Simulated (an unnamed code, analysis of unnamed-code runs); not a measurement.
# Al3GaN4 (Pm), nudged elastic band: V_N hop (3.1 Å) (q = +3), part 5 of 5

Wanted: path and barrier of a jump of N in Al3GaN4 (Pm) at charge +3. The case: V_N hop (3.1 Å), in a cell of 96 host atoms with 1 N taken out.

unnamed code; plane-wave PAW DFT, PBEsol; nudged elastic band between two relaxed defect structures at fixed charge in a uniform background.

So far, barrier forward (eV): step 4 (nudged elastic band, charge +3, PBEsol) 2.42; step 6 (barrier from single points, PBEsol, denser k-mesh) 2.42; step 8 (barrier from single points, r2SCAN) 2.62.

## Step 9: Single point at the top of the path, PBEsol

A single point at the top of the band gives the levels near the gap and the populations there.

This step: plane-wave PAW DFT, PBEsol; single point of a defect supercell on a structure of the PBEsol path.

qp3.top.probe/input.yaml

```yaml
crystal:
  lattice:
    - [10.08692303, 0.0, 0.00025291]
    - [0.0, 9.39015873, 0.0]
    - [-0.00644803, 0.0, 10.83602103]
  atoms:
    - { symbol: Al, position: [0.25010084, 0.16332139, 0.08540498] }
    - { symbol: Al, position: [-0.00081748, 0.16427626, 0.41926185] }
    - { symbol: Al, position: [0.00034092, -5.958e-05, 0.16693721] }
    - { symbol: Ga, position: [0.24974331, 3.83e-05, 0.33500649] }
    - { symbol: "N", position: [0.0568675, 0.00018013, 0.33432733] }
    - { symbol: "N", position: [0.06214113, 0.16593898, 0.08505287] }
    - { symbol: "N", position: [0.31415105, 0.16689293, 0.42514344] }
    - { symbol: "N", position: [0.31313677, 0.00011851, 0.16755163] }
    - { symbol: Al, position: [0.24419997, 0.16305972, 0.5872388] }
    - { symbol: Al, position: [-0.00244013, 0.16501877, 0.91958132] }
    - { symbol: Al, position: [-0.00447551, 3.911e-05, 0.66811812] }
    - { symbol: Ga, position: [0.24783878, -0.00016712, 0.83549022] }
    - { symbol: "N", position: [0.0539294, -0.00011751, 0.83413281] }
    - { symbol: "N", position: [0.05829763, 0.16391158, 0.58417188] }
    - { symbol: "N", position: [0.31304271, 0.16471121, 0.92419689] }
    - { symbol: "N", position: [0.31161615, 0.00055238, 0.6653339] }
    - { symbol: Al, position: [0.24962414, 0.50007346, 0.08677491] }
    - { symbol: Al, position: [0.0058736, 0.50009985, 0.41366047] }
    - { symbol: Al, position: [0.00139353, 0.3330458, 0.16346408] }
    - { symbol: Ga, position: [0.24747555, 0.3145446, 0.3279644] }
    - { symbol: "N", position: [0.05955276, 0.33302969, 0.33413562] }
    - { symbol: "N", position: [0.06213482, 0.49989137, 0.0848609] }
    - { symbol: "N", position: [0.39238973, 0.50818611, 0.49951075] }
    - { symbol: "N", position: [0.31431855, 0.33404476, 0.16659175] }
    - { symbol: Al, position: [0.24966133, 0.50084535, 0.60305345] }
    - { symbol: Al, position: [-0.00396231, 0.50006778, 0.91972388] }
    - { symbol: Al, position: [0.00578331, 0.32659853, 0.67121094] }
    - { symbol: Ga, position: [0.24311773, 0.33099116, 0.84583634] }
    - { symbol: "N", position: [0.05167851, 0.332984, 0.83824024] }
    - { symbol: "N", position: [0.0553344, 0.49992701, 0.5842607] }
    - { symbol: "N", position: [0.31125427, 0.50011879, 0.9244043] }
    - { symbol: "N", position: [0.29583698, 0.32627821, 0.67578184] }
    - { symbol: Al, position: [0.2502042, 0.83627556, 0.08621452] }
    - { symbol: Al, position: [-0.00024524, 0.83563275, 0.41915217] }
    - { symbol: Al, position: [0.00215091, 0.66690925, 0.16386246] }
    - { symbol: Ga, position: [0.24974928, 0.68331589, 0.33054463] }
    - { symbol: "N", position: [0.06070746, 0.66675457, 0.33451818] }
    - { symbol: "N", position: [0.06221361, 0.83405283, 0.08514626] }
    - { symbol: "N", position: [0.31408063, 0.83480376, 0.42536733] }
    - { symbol: "N", position: [0.31438148, 0.66560842, 0.16748843] }
    - { symbol: Al, position: [0.24392377, 0.83787692, 0.58752506] }
    - { symbol: Al, position: [-0.00273075, 0.83477799, 0.91971823] }
    - { symbol: Al, position: [0.00623909, 0.67362232, 0.67130355] }
    - { symbol: Ga, position: [0.24276355, 0.66955484, 0.84658569] }
    - { symbol: "N", position: [0.05132651, 0.66699403, 0.83856582] }
    - { symbol: "N", position: [0.05814299, 0.83651751, 0.5841356] }
    - { symbol: "N", position: [0.3129965, 0.83563821, 0.92492806] }
    - { symbol: "N", position: [0.29368171, 0.67538805, 0.67718935] }
    - { symbol: Al, position: [0.7508363, 0.16552658, 0.08172221] }
    - { symbol: Al, position: [0.50215776, 0.1673755, 0.41431008] }
    - { symbol: Al, position: [0.50224708, -0.00030323, 0.1638109] }
    - { symbol: Ga, position: [0.74977426, -0.00012263, 0.33132527] }
    - { symbol: "N", position: [0.55589716, 0.0001172, 0.3318324] }
    - { symbol: "N", position: [0.56218418, 0.16537162, 0.07953357] }
    - { symbol: "N", position: [0.81264299, 0.16649091, 0.41944747] }
    - { symbol: "N", position: [0.81190699, -0.00020612, 0.16243286] }
    - { symbol: Al, position: [0.74942258, 0.16698769, 0.58249834] }
    - { symbol: Al, position: [0.49990213, 0.16464243, 0.91526643] }
    - { symbol: Al, position: [0.49986784, -0.00094198, 0.66364878] }
    - { symbol: Ga, position: [0.74756472, -0.00022305, 0.83204602] }
    - { symbol: "N", position: [0.55400998, -0.00025533, 0.82933752] }
    - { symbol: "N", position: [0.55955425, 0.16936132, 0.58067465] }
    - { symbol: "N", position: [0.81005474, 0.16650416, 0.91808818] }
    - { symbol: "N", position: [0.80730077, -7.453e-05, 0.66165298] }
    - { symbol: Al, position: [0.75071538, 0.50004474, 0.08157789] }
    - { symbol: Al, position: [0.5165914, 0.50087736, 0.38770528] }
    - { symbol: Al, position: [0.50408205, 0.33120225, 0.15840988] }
    - { symbol: Ga, position: [0.75562001, 0.32924295, 0.32826281] }
    - { symbol: "N", position: [0.56242445, 0.32859371, 0.32458086] }
    - { symbol: "N", position: [0.56146703, 0.49998064, 0.07912439] }
    - { symbol: "N", position: [0.81366648, 0.50010808, 0.41537834] }
    - { symbol: "N", position: [0.81398004, 0.33312271, 0.16014801] }
    - { symbol: Al, position: [0.80779477, 0.50004056, 0.58360868] }
    - { symbol: Al, position: [0.49798245, 0.50002555, 0.91335964] }
    - { symbol: Al, position: [0.4783555, 0.31368062, 0.66934271] }
    - { symbol: Ga, position: [0.74745437, 0.33306769, 0.83235621] }
    - { symbol: "N", position: [0.55234363, 0.33461692, 0.82570285] }
    - { symbol: "N", position: [0.80857418, 0.50002684, 0.91767172] }
    - { symbol: "N", position: [0.8137715, 0.33079968, 0.66373774] }
    - { symbol: Al, position: [0.75084469, 0.83398776, 0.08153247] }
    - { symbol: Al, position: [0.50216289, 0.83264143, 0.41415859] }
    - { symbol: Al, position: [0.50408339, 0.66887231, 0.15813388] }
    - { symbol: Ga, position: [0.75613988, 0.67111277, 0.32801203] }
    - { symbol: "N", position: [0.56349011, 0.67237188, 0.32359977] }
    - { symbol: "N", position: [0.56214663, 0.83425947, 0.07869786] }
    - { symbol: "N", position: [0.81319337, 0.83375395, 0.41941761] }
    - { symbol: "N", position: [0.81465183, 0.66669073, 0.16004405] }
    - { symbol: Al, position: [0.74934171, 0.83266508, 0.58235303] }
    - { symbol: Al, position: [0.49971759, 0.83399656, 0.91398659] }
    - { symbol: Al, position: [0.47640127, 0.68200486, 0.66455907] }
    - { symbol: Ga, position: [0.74668742, 0.66647514, 0.83163152] }
    - { symbol: "N", position: [0.55140907, 0.66390599, 0.82302788] }
    - { symbol: "N", position: [0.55942962, 0.82982153, 0.5802839] }
    - { symbol: "N", position: [0.80969477, 0.83301788, 0.91782551] }
    - { symbol: "N", position: [0.81420929, 0.66920512, 0.66357807] }
total_charge: 3
basis:
  ecutwfc: 420
  xc_grid: 2
hamiltonian:
  xc: pbesol
kpoints:
  mp_grid: { grid: [1, 1, 1], shift: [0.25, 0.25, 0.25] }
scf:
  occupations: { method: fixed }
  max_iter: 150
output:
  forces: true
  eigenvalues: true
  eigenstates: { localisation: true }
  populations: true
  write_density: true
  write_potential: true
  volumetric_format: npy
  elf: true
checkpoint:
  write: "../qp3.top.probe.run"
  compress: false
  write_wavefunctions: false
  write_every: 100000
```

Command:

```sh
$ dft run input.yaml --threads 32 --pin off --max-ram 84787MiB --backend cuda --events-out ev --progress --plain --runs-dir out --max-vram 78GiB
```

Numbers of over 12 decimals in the logs are rounded to 6 here.

The program printed:

```text
[...]
Crystal: 95 atoms, lattice volume = 1026.364 Å³
Basis set: ecut = 420 eV, 20007 PW (Γ), exchange–correlation on 144×128×150 points (8 copies of the dense FFT grid, shifted against one another)
Bands: 343, of which v1, the nominal top of the filled ones, is band 248 counted from 1 (247 counted from 0)
Symmetry: 1 space group operations
[...]
k-points: 1
[...]
SCF iter   1: F=—  HF=-81730.483792 eV  |F-HF|=—  |Δ(HF+E_count)|=         —  Δρ=1.45e-2  dr2=3.86e0  ethr=1.77e-3  ⟨swp⟩=5.0  Hψ=1169  notcnv=0  defer=93
[...]
SCF iter   6: F=—  HF=-81729.138544 eV  |F-HF|=—  |Δ(HF+E_count)|=   1.55e-3  Δρ=1.51e-4  dr2=2.88e-4  ethr=1.44e-6  ⟨swp⟩=2.0  Hψ=489  notcnv=0  defer=93
[...]
SCF iter   9: F=—  HF=-81729.137980 eV  |F-HF|=—  |Δ(HF+E_count)|=   3.43e-6  Δρ=1.74e-5  dr2=3.00e-6  ethr=2.22e-9  ⟨swp⟩=2.0  Hψ=500  notcnv=0  defer=91
[...]
SCF iter  11: F=-81729.137979 eV  HF=-81729.137979 eV  |F-HF|=7.52e-9  |Δ(HF+E_count)|=   7.11e-8  Δρ=1.73e-6  dr2=4.04e-8  ethr=2.02e-11  ⟨swp⟩=20.0  Hψ=2810  notcnv=0
SCF 1 converged in 11 iterations: F = -81729.137979 eV  dr2 = 4.04e-8
[...]
SCF converged after 11 iterations
[...]
--- Löwdin populations: 95 sites ---
  site symbol       q [e]
     0     Al      1.8933
     1     Al      1.8846
  [... 20 atoms left out ...]
    22      N      5.8681
  [... 1 atom left out ...]
    24     Al      1.9141
  [... 6 atoms left out ...]
    31      N      5.9385
  [... 3 atoms left out ...]
    35     Ga     12.2473
  [... 11 atoms left out ...]
    47      N      5.9396
  [... 17 atoms left out ...]
    65     Al      1.9073
  [... 2 atoms left out ...]
    68      N      5.9378
  [... 5 atoms left out ...]
    74     Al      1.8807
  [... 8 atoms left out ...]
    83      N      5.9385
  [... 5 atoms left out ...]
    89     Al      1.8934
  [... 5 atoms left out ...]
  spilling = 0.005456 (of n_electrons = 496.000000)
```

Elapsed: 2.3 s, on 1 × NVIDIA GB200 with 32 threads of Arm Neoverse V2, shared host; peak memory 1.4 GiB; 8.8 s of CPU time.

Numbers from this step:

- free energy: -81729.1380 eV

States next to the filling edge at the first k-point, on the run's own zero (eigenstates.tsv). The participation number counts the atoms that a state is spread over, of 95; bands count from 0.

| spin | band | energy (eV) | occupation | participation | largest share on | share |
| --- | --- | --- | --- | --- | --- | --- |
| both | 242 | 7.212 | 2.00 | 38.1 | N47 | 0.07 |
| both | 243 | 7.258 | 2.00 | 48.6 | N31 | 0.04 |
| both | 244 | 7.275 | 2.00 | 40.8 | N15 | 0.05 |
| both | 245 | 7.427 | 2.00 | 32.9 | N94 | 0.08 |
| both | 246 | 7.501 | 2.00 | 44.9 | N94 | 0.05 |
| both | 247 | 7.814 | 2.00 | 4.5 | N23 | 0.45 |
| both | 248 | 9.510 | 0.00 | 18.8 | Ga36 | 0.10 |
| both | 249 | 10.721 | 0.00 | 13.5 | N23 | 0.19 |
| both | 250 | 11.570 | 0.00 | 14.3 | Ga36 | 0.18 |
| both | 251 | 11.720 | 0.00 | 18.9 | Al66 | 0.14 |
| both | 252 | 12.027 | 0.00 | 71.8 | Al66 | 0.03 |

Under PBEsol at one point at (¼, ¼, ¼), the highest filled state is spread over 5 of 95 atoms, and the lowest empty one, 1.70 eV above it, is spread over 19 of 95 atoms.

The distance between the highest filled and the lowest empty level goes from 1.79 eV at the start to 1.70 eV at the top.

## Step 10: What came out

```yaml
barrier_forward: 2.42 eV
barrier_backward: 3.24 eV
end_less_start: -0.82 eV
hop_length: 3.13 Å
band_iterations_as_the_log_counts_them: 9
barrier_from_single_points_pbesol_denser_k_mesh: 2.42 eV
barrier_from_single_points_r2scan: 2.62 eV
```

In words: The top of the band lies 2.42 eV above the start and 3.24 eV above the end. The ends differ by 0.82 eV, so they aren't like places or like states; the smaller barrier is only the way out of the higher one. With an assumed prefactor of 1e13 per second it gives one hop a second along this one path at about 940 K; whether such hops link up through the crystal wasn't checked. At the top N23 stands 1.74 Å from its nearest Al, 0.08 Å closer than at the start. Across functionals on this path (PBEsol 2.422 and r2SCAN 2.624 eV) the forward values spread by 0.202 eV. The order of the top as a saddle was not checked for all atoms, so a bent path could be lower. No image-charge correction is applied; it largely cancels along a path if the charge stays localised alike. Keep in mind: one k-point off the zone centre stands for the whole zone.

[Logs are printed without paths, hosts, clocks, repeated set-up lines and the standing remarks that a program may print on its own settings, such as how far it seeks lower states.]

[Hosts, paths, dates, database ids (printed as entryN), source tags and the programs' standing remarks are cut or masked in the printed files.]
